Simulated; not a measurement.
## Magnetic state of TiCrCuS4 from several starts

Wanted: the moments of TiCrCuS4 and the energy of each order that was tried.

Program: an electronic-structure code. Level of theory: PBEsol with U = 3.5 eV on Cr d, U = 6 eV on Cu d and U = 3 eV on Ti d; plane-wave spin-polarised DFT, collinear, default PAW files, self-consistent single point. Results are calculated unless marked as measured.

Report form: the programs' logs are mostly left out.

**1. Set-up**

The structure is monoclinic, space group Cm (No. 8). Conventional cell: a = 12.898 Å, b = 3.461 Å, c = 5.936 Å, α = 90.00°, β = 117.25°, γ = 90.00°. Nearest to Ti lie 6 S at 2.37 to 2.49 Å. Cr has 6 S at 2.40 to 2.43 Å nearest. Cu has 6 S at 2.40 to 2.52 Å nearest. S has 1 Ti at 2.37 Å and 2 Cr at 2.40 Å and 1 Cu at 2.40 Å nearest. Nearest to S lie 2 Ti at 2.39 Å and 1 Cu at 2.41 Å and 1 Cr at 2.43 Å. Nearest to S lie 1 Cr at 2.40 Å and 2 Ti at 2.49 Å and 2 Cu at 2.51 Å. Farther neighbours and most contacts between anions are not listed.

**2. Start 1: ferro +++**

The density is converged from the given moments; the state reached depends on that start.

All moments start parallel, the simplest order.

File input.yaml:

```yaml
crystal:
  lattice:
    - [6.4490902561, -1.73043793, 0.0]
    - [6.4490902561, 1.73043793, 0.0]
    - [-2.718183582, 0.0, 5.2765861753]
  atoms:
    - { symbol: Ti, position: [0.75566472, 0.75566472, 0.73360202], spin: 1.0 }
    - { symbol: Cr, position: [0.24390579, 0.24390579, 0.25626287], spin: 3.0 }
    - { symbol: Cu, position: [0.50131492, 0.50131492, 0.50125225], spin: 1.0 }
    - { symbol: S, position: [0.62362233, 0.62362233, 0.29408598] }
    - { symbol: S, position: [0.37782853, 0.37782853, 0.70722896] }
    - { symbol: S, position: [0.13404225, 0.13404225, 0.80180048] }
    - { symbol: S, position: [0.86362146, 0.86362146, 0.20576844] }
magnetization:
  spin_polarized: true
kpoints:
  mp_grid: { grid: [8, 8, 6] }
hamiltonian:
  xc: pbesol
  hubbard:
    sites:
      - { species: Cr, l: d, u_eff: 3.5 }
      - { species: Cu, l: d, u_eff: 6.0 }
      - { species: Ti, l: d, u_eff: 3.0 }
    projectors: ortho-atomic
scf:
  occupations: { method: fermi_dirac, width: 0.05 }
checkpoint:
  write: ground.run
  compress: false
  write_wavefunctions: false
  write_every: 100000
```

Command:

```
$ dft run input.yaml --threads 4 --pin off --max-ram 8192MiB --backend cpu --events-out ev --progress --plain --runs-dir out
```

The job ended after 58 s (4 threads of Arm Neoverse V1, shared host; peak memory 1.2 GiB).

Site moment by atom:

```tsv
atom	site moment (μB)
Ti1	0.06
Cr2	2.89
Cu3	-0.02
S4	-0.08
S5	-0.04
S6	-0.05
S7	-0.10
```

The run ends ferromagnetic, with moments up to 2.89 μB; some typed moments fell under 0.15 μB.

**3. Order 2, typed as ferri ++−**

Now an order with opposed moments, at the same cutoff and smearing.

The shells start from the occupation matrices of the lowest run so far, in the hope that the orders share one orbital state.

File input.yaml:

```yaml
crystal:
  lattice:
    - [6.4490902561, -1.73043793, 0.0]
    - [6.4490902561, 1.73043793, 0.0]
    - [-2.718183582, 0.0, 5.2765861753]
  atoms:
    - { symbol: Ti, position: [0.75566472, 0.75566472, 0.73360202], spin: 1.0 }
    - { symbol: Cr, position: [0.24390579, 0.24390579, 0.25626287], spin: 3.0 }
    - { symbol: Cu, position: [0.50131492, 0.50131492, 0.50125225], spin: -1.0 }
    - { symbol: S, position: [0.62362233, 0.62362233, 0.29408598] }
    - { symbol: S, position: [0.37782853, 0.37782853, 0.70722896] }
    - { symbol: S, position: [0.13404225, 0.13404225, 0.80180048] }
    - { symbol: S, position: [0.86362146, 0.86362146, 0.20576844] }
magnetization:
  spin_polarized: true
kpoints:
  mp_grid: { grid: [8, 8, 6] }
hamiltonian:
  xc: pbesol
  hubbard:
    occupation_matrices:
      a0_more:
        matrix:
          - [0.3791, -0.0693, 0.0, -0.0005, 0.0]
          - [-0.0693, 0.2018, 0.0, 0.0092, 0.0]
          - [0.0, 0.0, 0.1671, 0.0, 0.0163]
          - [-0.0005, 0.0092, 0.0, 0.1773, 0.0]
          - [0.0, 0.0, 0.0163, 0.0, 0.4014]
      a0_less:
        matrix:
          - [0.3728, -0.0544, 0.0, 0.0025, 0.0]
          - [-0.0544, 0.1772, 0.0, 0.0096, 0.0]
          - [0.0, 0.0, 0.1675, 0.0, 0.0262]
          - [0.0025, 0.0096, 0.0, 0.1625, 0.0]
          - [0.0, 0.0, 0.0262, 0.0, 0.3752]
      a1_more:
        matrix:
          - [0.5726, 0.1003, 0.0, 0.0021, 0.0]
          - [0.1003, 0.9567, 0.0, 0.0017, 0.0]
          - [0.0, 0.0, 0.9682, 0.0, -0.0664]
          - [0.0021, 0.0017, 0.0, 0.9848, 0.0]
          - [0.0, 0.0, -0.0664, 0.0, 0.5371]
      a1_less:
        matrix:
          - [0.2543, -0.0444, 0.0, 0.0027, 0.0]
          - [-0.0444, 0.0831, 0.0, -0.0006, 0.0]
          - [0.0, 0.0, 0.0786, 0.0, 0.028]
          - [0.0027, -0.0006, 0.0, 0.0732, 0.0]
          - [0.0, 0.0, 0.028, 0.0, 0.2633]
      a2_more:
        matrix:
          - [0.9922, 0.0001, 0.0, 0.0043, 0.0]
          - [0.0001, 0.9784, 0.0, -0.0048, 0.0]
          - [0.0, 0.0, 0.986, 0.0, 0.0042]
          - [0.0043, -0.0048, 0.0, 0.9812, 0.0]
          - [0.0, 0.0, 0.0042, 0.0, 0.9903]
      a2_less:
        matrix:
          - [0.9904, 0.0029, 0.0, 0.0049, 0.0]
          - [0.0029, 0.9768, 0.0, -0.0104, 0.0]
          - [0.0, 0.0, 0.9824, 0.0, 0.0061]
          - [0.0049, -0.0104, 0.0, 0.9806, 0.0]
          - [0.0, 0.0, 0.0061, 0.0, 0.9868]
    sites:
      - { site: 0, l: d, u_eff: 3.0, starting_ns: [{ spin: up, occupation_matrix: a0_more }, { spin: down, occupation_matrix: a0_less }] }
      - { site: 1, l: d, u_eff: 3.5, starting_ns: [{ spin: up, occupation_matrix: a1_more }, { spin: down, occupation_matrix: a1_less }] }
      - { site: 2, l: d, u_eff: 6.0, starting_ns: [{ spin: up, occupation_matrix: a2_less }, { spin: down, occupation_matrix: a2_more }] }
    projectors: ortho-atomic
scf:
  occupations: { method: fermi_dirac, width: 0.05 }
  lower_state_search: "off"
checkpoint:
  write: ground.run
  compress: false
  write_wavefunctions: false
  write_every: 100000
```

Elapsed: 59 s, on 4 threads; peak memory 1.3 GiB.

Site moment by atom:

```tsv
atom	site moment (μB)
Ti1	0.06
Cr2	2.89
Cu3	-0.02
S4	-0.08
S5	-0.04
S6	-0.05
S7	-0.10
```

The run ends ferromagnetic, with moments up to 2.89 μB; some typed moments fell under 0.15 μB.

**4. Start 3: antiferro q=(0,0,1/2) +−−+−+**

Wavevectors q are in fractions of the reciprocal vectors of the first cell as typed.

To compare like with like, the orbital state of the lowest run so far is carried over.

The cell is doubled to 14 atoms to hold this order.

Changes to input.yaml since step 3:

```diff
@@ -4,11 +4,18 @@
     - [6.4490902561, 1.73043793, 0.0]
-    - [-2.718183582, 0.0, 5.2765861753]
+    - [-5.436367164, 0.0, 10.5531723506]
   atoms:
-    - { symbol: Ti, position: [0.75566472, 0.75566472, 0.73360202], spin: 1.0 }
-    - { symbol: Cr, position: [0.24390579, 0.24390579, 0.25626287], spin: 3.0 }
-    - { symbol: Cu, position: [0.50131492, 0.50131492, 0.50125225], spin: -1.0 }
-    - { symbol: S, position: [0.62362233, 0.62362233, 0.29408598] }
-    - { symbol: S, position: [0.37782853, 0.37782853, 0.70722896] }
-    - { symbol: S, position: [0.13404225, 0.13404225, 0.80180048] }
-    - { symbol: S, position: [0.86362146, 0.86362146, 0.20576844] }
+    - { symbol: Ti, position: [0.75566472, 0.75566472, 0.36680101], spin: 1.0 }
+    - { symbol: Ti, position: [0.75566472, 0.75566472, 0.86680101], spin: -1.0 }
+    - { symbol: Cr, position: [0.24390579, 0.24390579, 0.128131435], spin: -3.0 }
+    - { symbol: Cr, position: [0.24390579, 0.24390579, 0.628131435], spin: 3.0 }
+    - { symbol: Cu, position: [0.50131492, 0.50131492, 0.250626125], spin: -1.0 }
+    - { symbol: Cu, position: [0.50131492, 0.50131492, 0.750626125], spin: 1.0 }
+    - { symbol: S, position: [0.62362233, 0.62362233, 0.14704299] }
+    - { symbol: S, position: [0.62362233, 0.62362233, 0.64704299] }
+    - { symbol: S, position: [0.37782853, 0.37782853, 0.35361448] }
+    - { symbol: S, position: [0.37782853, 0.37782853, 0.85361448] }
+    - { symbol: S, position: [0.13404225, 0.13404225, 0.40090024] }
+    - { symbol: S, position: [0.13404225, 0.13404225, 0.90090024] }
+    - { symbol: S, position: [0.86362146, 0.86362146, 0.10288422] }
+    - { symbol: S, position: [0.86362146, 0.86362146, 0.60288422] }
 magnetization:
@@ -16,3 +23,3 @@
 kpoints:
-  mp_grid: { grid: [8, 8, 6] }
+  mp_grid: { grid: [8, 8, 3] }
 hamiltonian:
@@ -65,4 +72,7 @@
       - { site: 0, l: d, u_eff: 3.0, starting_ns: [{ spin: up, occupation_matrix: a0_more }, { spin: down, occupation_matrix: a0_less }] }
-      - { site: 1, l: d, u_eff: 3.5, starting_ns: [{ spin: up, occupation_matrix: a1_more }, { spin: down, occupation_matrix: a1_less }] }
-      - { site: 2, l: d, u_eff: 6.0, starting_ns: [{ spin: up, occupation_matrix: a2_less }, { spin: down, occupation_matrix: a2_more }] }
+      - { site: 1, l: d, u_eff: 3.0, starting_ns: [{ spin: up, occupation_matrix: a0_less }, { spin: down, occupation_matrix: a0_more }] }
+      - { site: 2, l: d, u_eff: 3.5, starting_ns: [{ spin: up, occupation_matrix: a1_less }, { spin: down, occupation_matrix: a1_more }] }
+      - { site: 3, l: d, u_eff: 3.5, starting_ns: [{ spin: up, occupation_matrix: a1_more }, { spin: down, occupation_matrix: a1_less }] }
+      - { site: 4, l: d, u_eff: 6.0, starting_ns: [{ spin: up, occupation_matrix: a2_less }, { spin: down, occupation_matrix: a2_more }] }
+      - { site: 5, l: d, u_eff: 6.0, starting_ns: [{ spin: up, occupation_matrix: a2_more }, { spin: down, occupation_matrix: a2_less }] }
     projectors: ortho-atomic
```

It took 79 s on 4 threads; peak memory 2.1 GiB; 5.1 min of CPU time.

Site moment by atom:

```tsv
atom	site moment (μB)
Ti1	-0.02
Ti2	0.02
Cr3	-2.89
Cr4	2.89
Cu5	0.01
Cu6	-0.01
S7	0.08
S8	-0.08
S9	0.04
S10	-0.04
S11	-0.04
S12	0.04
S13	0.09
S14	-0.09
```

The run ends antiferromagnetic, with moments up to 2.89 μB; some typed moments fell under 0.15 μB, 0.285 meV an atom below the first run in free energy.

**5. Order 4, typed as antiferro q=(0,1/2,1/2) +−+−−+**

A self-consistent run from these starting moments shows which magnetic state they lead to.

The shells start from the occupation matrices of the lowest run so far, in the hope that the orders share one orbital state.

The cell is doubled to 14 atoms to hold this order.

This run holds the same structure in another cell (b 6.677 → 13.354 Å, c 11.871 → 6.690 Å, α 116.3 → 52.7°, β 116.3 → 61.9°).

File input.yaml:

```yaml
crystal:
  lattice:
    - [6.4490902561, -1.73043793, 0.0]
    - [12.8981805122, 3.46087586, 0.0]
    - [3.7309066741, 1.73043793, 5.2765861753]
  atoms:
    - { symbol: Ti, position: [0.75566472, 0.01103135, 0.73360202], spin: 1.0 }
    - { symbol: Ti, position: [0.75566472, 0.51103135, 0.73360202], spin: -1.0 }
    - { symbol: Cr, position: [0.24390579, 0.99382146, 0.25626287], spin: 3.0 }
    - { symbol: Cr, position: [0.24390579, 0.49382146, 0.25626287], spin: -3.0 }
    - { symbol: Cu, position: [0.50131492, 3.1335e-05, 0.50125225], spin: -1.0 }
    - { symbol: Cu, position: [0.50131492, 0.500031335, 0.50125225], spin: 1.0 }
    - { symbol: S, position: [0.62362233, 0.164768175, 0.29408598] }
    - { symbol: S, position: [0.62362233, 0.664768175, 0.29408598] }
    - { symbol: S, position: [0.37782853, 0.835299785, 0.70722896] }
    - { symbol: S, position: [0.37782853, 0.335299785, 0.70722896] }
    - { symbol: S, position: [0.13404225, 0.666120885, 0.80180048] }
    - { symbol: S, position: [0.13404225, 0.166120885, 0.80180048] }
    - { symbol: S, position: [0.86362146, 0.32892651, 0.20576844] }
    - { symbol: S, position: [0.86362146, 0.82892651, 0.20576844] }
magnetization:
  spin_polarized: true
kpoints:
  mp_grid: { grid: [8, 5, 5] }
hamiltonian:
  xc: pbesol
  hubbard:
    occupation_matrices:
      a0_more:
        matrix:
          - [0.377, -0.0695, 0.0, 0.002, 0.0]
          - [-0.0695, 0.2031, 0.0, 0.0085, 0.0]
          - [0.0, 0.0, 0.1709, 0.0, 0.0146]
          - [0.002, 0.0085, 0.0, 0.1678, 0.0]
          - [0.0, 0.0, 0.0146, 0.0, 0.3899]
      a0_less:
        matrix:
          - [0.3752, -0.0547, 0.0, 0.0, 0.0]
          - [-0.0547, 0.1745, 0.0, 0.01, 0.0]
          - [0.0, 0.0, 0.1637, 0.0, 0.0279]
          - [0.0, 0.01, 0.0, 0.1721, 0.0]
          - [0.0, 0.0, 0.0279, 0.0, 0.3869]
      a1_more:
        matrix:
          - [0.5736, 0.1009, 0.0, 0.0014, 0.0]
          - [0.1009, 0.9565, 0.0, 0.0018, 0.0]
          - [0.0, 0.0, 0.968, 0.0, -0.0683]
          - [0.0014, 0.0018, 0.0, 0.985, 0.0]
          - [0.0, 0.0, -0.0683, 0.0, 0.5362]
      a1_less:
        matrix:
          - [0.2533, -0.0435, 0.0, 0.0024, 0.0]
          - [-0.0435, 0.0835, 0.0, -0.0006, 0.0]
          - [0.0, 0.0, 0.0794, 0.0, 0.0272]
          - [0.0024, -0.0006, 0.0, 0.073, 0.0]
          - [0.0, 0.0, 0.0272, 0.0, 0.2636]
      a2_more:
        matrix:
          - [0.9917, -0.0006, 0.0, 0.0038, 0.0]
          - [-0.0006, 0.9785, 0.0, -0.0055, 0.0]
          - [0.0, 0.0, 0.9852, 0.0, 0.0055]
          - [0.0038, -0.0055, 0.0, 0.9802, 0.0]
          - [0.0, 0.0, 0.0055, 0.0, 0.989]
      a2_less:
        matrix:
          - [0.9909, 0.0037, 0.0, 0.0055, 0.0]
          - [0.0037, 0.9765, 0.0, -0.01, 0.0]
          - [0.0, 0.0, 0.9834, 0.0, 0.0046]
          - [0.0055, -0.01, 0.0, 0.9814, 0.0]
          - [0.0, 0.0, 0.0046, 0.0, 0.9884]
    sites:
      - { site: 0, l: d, u_eff: 3.0, starting_ns: [{ spin: up, occupation_matrix: a0_more }, { spin: down, occupation_matrix: a0_less }] }
      - { site: 1, l: d, u_eff: 3.0, starting_ns: [{ spin: up, occupation_matrix: a0_less }, { spin: down, occupation_matrix: a0_more }] }
      - { site: 2, l: d, u_eff: 3.5, starting_ns: [{ spin: up, occupation_matrix: a1_more }, { spin: down, occupation_matrix: a1_less }] }
      - { site: 3, l: d, u_eff: 3.5, starting_ns: [{ spin: up, occupation_matrix: a1_less }, { spin: down, occupation_matrix: a1_more }] }
      - { site: 4, l: d, u_eff: 6.0, starting_ns: [{ spin: up, occupation_matrix: a2_less }, { spin: down, occupation_matrix: a2_more }] }
      - { site: 5, l: d, u_eff: 6.0, starting_ns: [{ spin: up, occupation_matrix: a2_more }, { spin: down, occupation_matrix: a2_less }] }
    projectors: ortho-atomic
scf:
  occupations: { method: fermi_dirac, width: 0.05 }
  lower_state_search: "off"
checkpoint:
  write: ground.run
  compress: false
  write_wavefunctions: false
  write_every: 100000
```

Elapsed: 2.2 min, on 4 threads; peak memory 3.1 GiB.

The run ends antiferromagnetic, with moments up to 2.86 μB; some typed moments fell under 0.15 μB, 3.32 meV an atom above the first run in free energy.

**6. Order 5, typed as antiferro q=(0,1/2,0) +−−+−+**

The shells start from the occupation matrices of the lowest run so far, in the hope that the orders share one orbital state.

This order needs a doubled cell of 14 atoms.

This run holds the same structure in another cell (c 6.690 → 5.936 Å, α 52.7 → 116.3°, β 61.9 → 116.3°).

File input.yaml:

```yaml
crystal:
  lattice:
    - [6.4490902561, -1.73043793, 0.0]
    - [12.8981805122, 3.46087586, 0.0]
    - [-2.718183582, 0.0, 5.2765861753]
  atoms:
    - { symbol: Ti, position: [0.75566472, 0.37783236, 0.73360202], spin: 1.0 }
    - { symbol: Ti, position: [0.75566472, 0.87783236, 0.73360202], spin: -1.0 }
    - { symbol: Cr, position: [0.24390579, 0.121952895, 0.25626287], spin: -3.0 }
    - { symbol: Cr, position: [0.24390579, 0.621952895, 0.25626287], spin: 3.0 }
    - { symbol: Cu, position: [0.50131492, 0.25065746, 0.50125225], spin: -1.0 }
    - { symbol: Cu, position: [0.50131492, 0.75065746, 0.50125225], spin: 1.0 }
    - { symbol: S, position: [0.62362233, 0.311811165, 0.29408598] }
    - { symbol: S, position: [0.62362233, 0.811811165, 0.29408598] }
    - { symbol: S, position: [0.37782853, 0.188914265, 0.70722896] }
    - { symbol: S, position: [0.37782853, 0.688914265, 0.70722896] }
    - { symbol: S, position: [0.13404225, 0.067021125, 0.80180048] }
    - { symbol: S, position: [0.13404225, 0.567021125, 0.80180048] }
    - { symbol: S, position: [0.86362146, 0.43181073, 0.20576844] }
    - { symbol: S, position: [0.86362146, 0.93181073, 0.20576844] }
magnetization:
  spin_polarized: true
kpoints:
  mp_grid: { grid: [8, 4, 6] }
hamiltonian:
  xc: pbesol
  hubbard:
    occupation_matrices:
      a0_more:
        matrix:
          - [0.377, -0.0695, 0.0, 0.002, 0.0]
          - [-0.0695, 0.2031, 0.0, 0.0085, 0.0]
          - [0.0, 0.0, 0.1709, 0.0, 0.0146]
          - [0.002, 0.0085, 0.0, 0.1678, 0.0]
          - [0.0, 0.0, 0.0146, 0.0, 0.3899]
      a0_less:
        matrix:
          - [0.3752, -0.0547, 0.0, 0.0, 0.0]
          - [-0.0547, 0.1745, 0.0, 0.01, 0.0]
          - [0.0, 0.0, 0.1637, 0.0, 0.0279]
          - [0.0, 0.01, 0.0, 0.1721, 0.0]
          - [0.0, 0.0, 0.0279, 0.0, 0.3869]
      a1_more:
        matrix:
          - [0.5736, 0.1009, 0.0, 0.0014, 0.0]
          - [0.1009, 0.9565, 0.0, 0.0018, 0.0]
          - [0.0, 0.0, 0.968, 0.0, -0.0683]
          - [0.0014, 0.0018, 0.0, 0.985, 0.0]
          - [0.0, 0.0, -0.0683, 0.0, 0.5362]
      a1_less:
        matrix:
          - [0.2533, -0.0435, 0.0, 0.0024, 0.0]
          - [-0.0435, 0.0835, 0.0, -0.0006, 0.0]
          - [0.0, 0.0, 0.0794, 0.0, 0.0272]
          - [0.0024, -0.0006, 0.0, 0.073, 0.0]
          - [0.0, 0.0, 0.0272, 0.0, 0.2636]
      a2_more:
        matrix:
          - [0.9917, -0.0006, 0.0, 0.0038, 0.0]
          - [-0.0006, 0.9785, 0.0, -0.0055, 0.0]
          - [0.0, 0.0, 0.9852, 0.0, 0.0055]
          - [0.0038, -0.0055, 0.0, 0.9802, 0.0]
          - [0.0, 0.0, 0.0055, 0.0, 0.989]
      a2_less:
        matrix:
          - [0.9909, 0.0037, 0.0, 0.0055, 0.0]
          - [0.0037, 0.9765, 0.0, -0.01, 0.0]
          - [0.0, 0.0, 0.9834, 0.0, 0.0046]
          - [0.0055, -0.01, 0.0, 0.9814, 0.0]
          - [0.0, 0.0, 0.0046, 0.0, 0.9884]
    sites:
      - { site: 0, l: d, u_eff: 3.0, starting_ns: [{ spin: up, occupation_matrix: a0_more }, { spin: down, occupation_matrix: a0_less }] }
      - { site: 1, l: d, u_eff: 3.0, starting_ns: [{ spin: up, occupation_matrix: a0_less }, { spin: down, occupation_matrix: a0_more }] }
      - { site: 2, l: d, u_eff: 3.5, starting_ns: [{ spin: up, occupation_matrix: a1_less }, { spin: down, occupation_matrix: a1_more }] }
      - { site: 3, l: d, u_eff: 3.5, starting_ns: [{ spin: up, occupation_matrix: a1_more }, { spin: down, occupation_matrix: a1_less }] }
      - { site: 4, l: d, u_eff: 6.0, starting_ns: [{ spin: up, occupation_matrix: a2_less }, { spin: down, occupation_matrix: a2_more }] }
      - { site: 5, l: d, u_eff: 6.0, starting_ns: [{ spin: up, occupation_matrix: a2_more }, { spin: down, occupation_matrix: a2_less }] }
    projectors: ortho-atomic
scf:
  occupations: { method: fermi_dirac, width: 0.05 }
  lower_state_search: "off"
checkpoint:
  write: ground.run
  compress: false
  write_wavefunctions: false
  write_every: 100000
```

It took 2.1 min on 4 threads; peak memory 3.1 GiB; 8.4 min of CPU time.

The run ends antiferromagnetic, with moments up to 2.87 μB; some typed moments fell under 0.15 μB, 2.30 meV an atom above the first run in free energy.

[end of part 1 of 2]

[Logs and program files are shortened in this print: banners, set-up blocks, solver, clock and traceback lines can be left out without a mark of their own.]

[Logs are printed without paths, hosts, clocks, repeated set-up lines and the standing remarks that a program may print on its own settings, such as how far it seeks lower states.]

[Hosts, paths, dates, database ids (printed as entryN), source tags and the programs' standing remarks are cut or masked in the printed files.]

[Where a cell is said to come from a database of computed structures, the database is the Materials Project.]
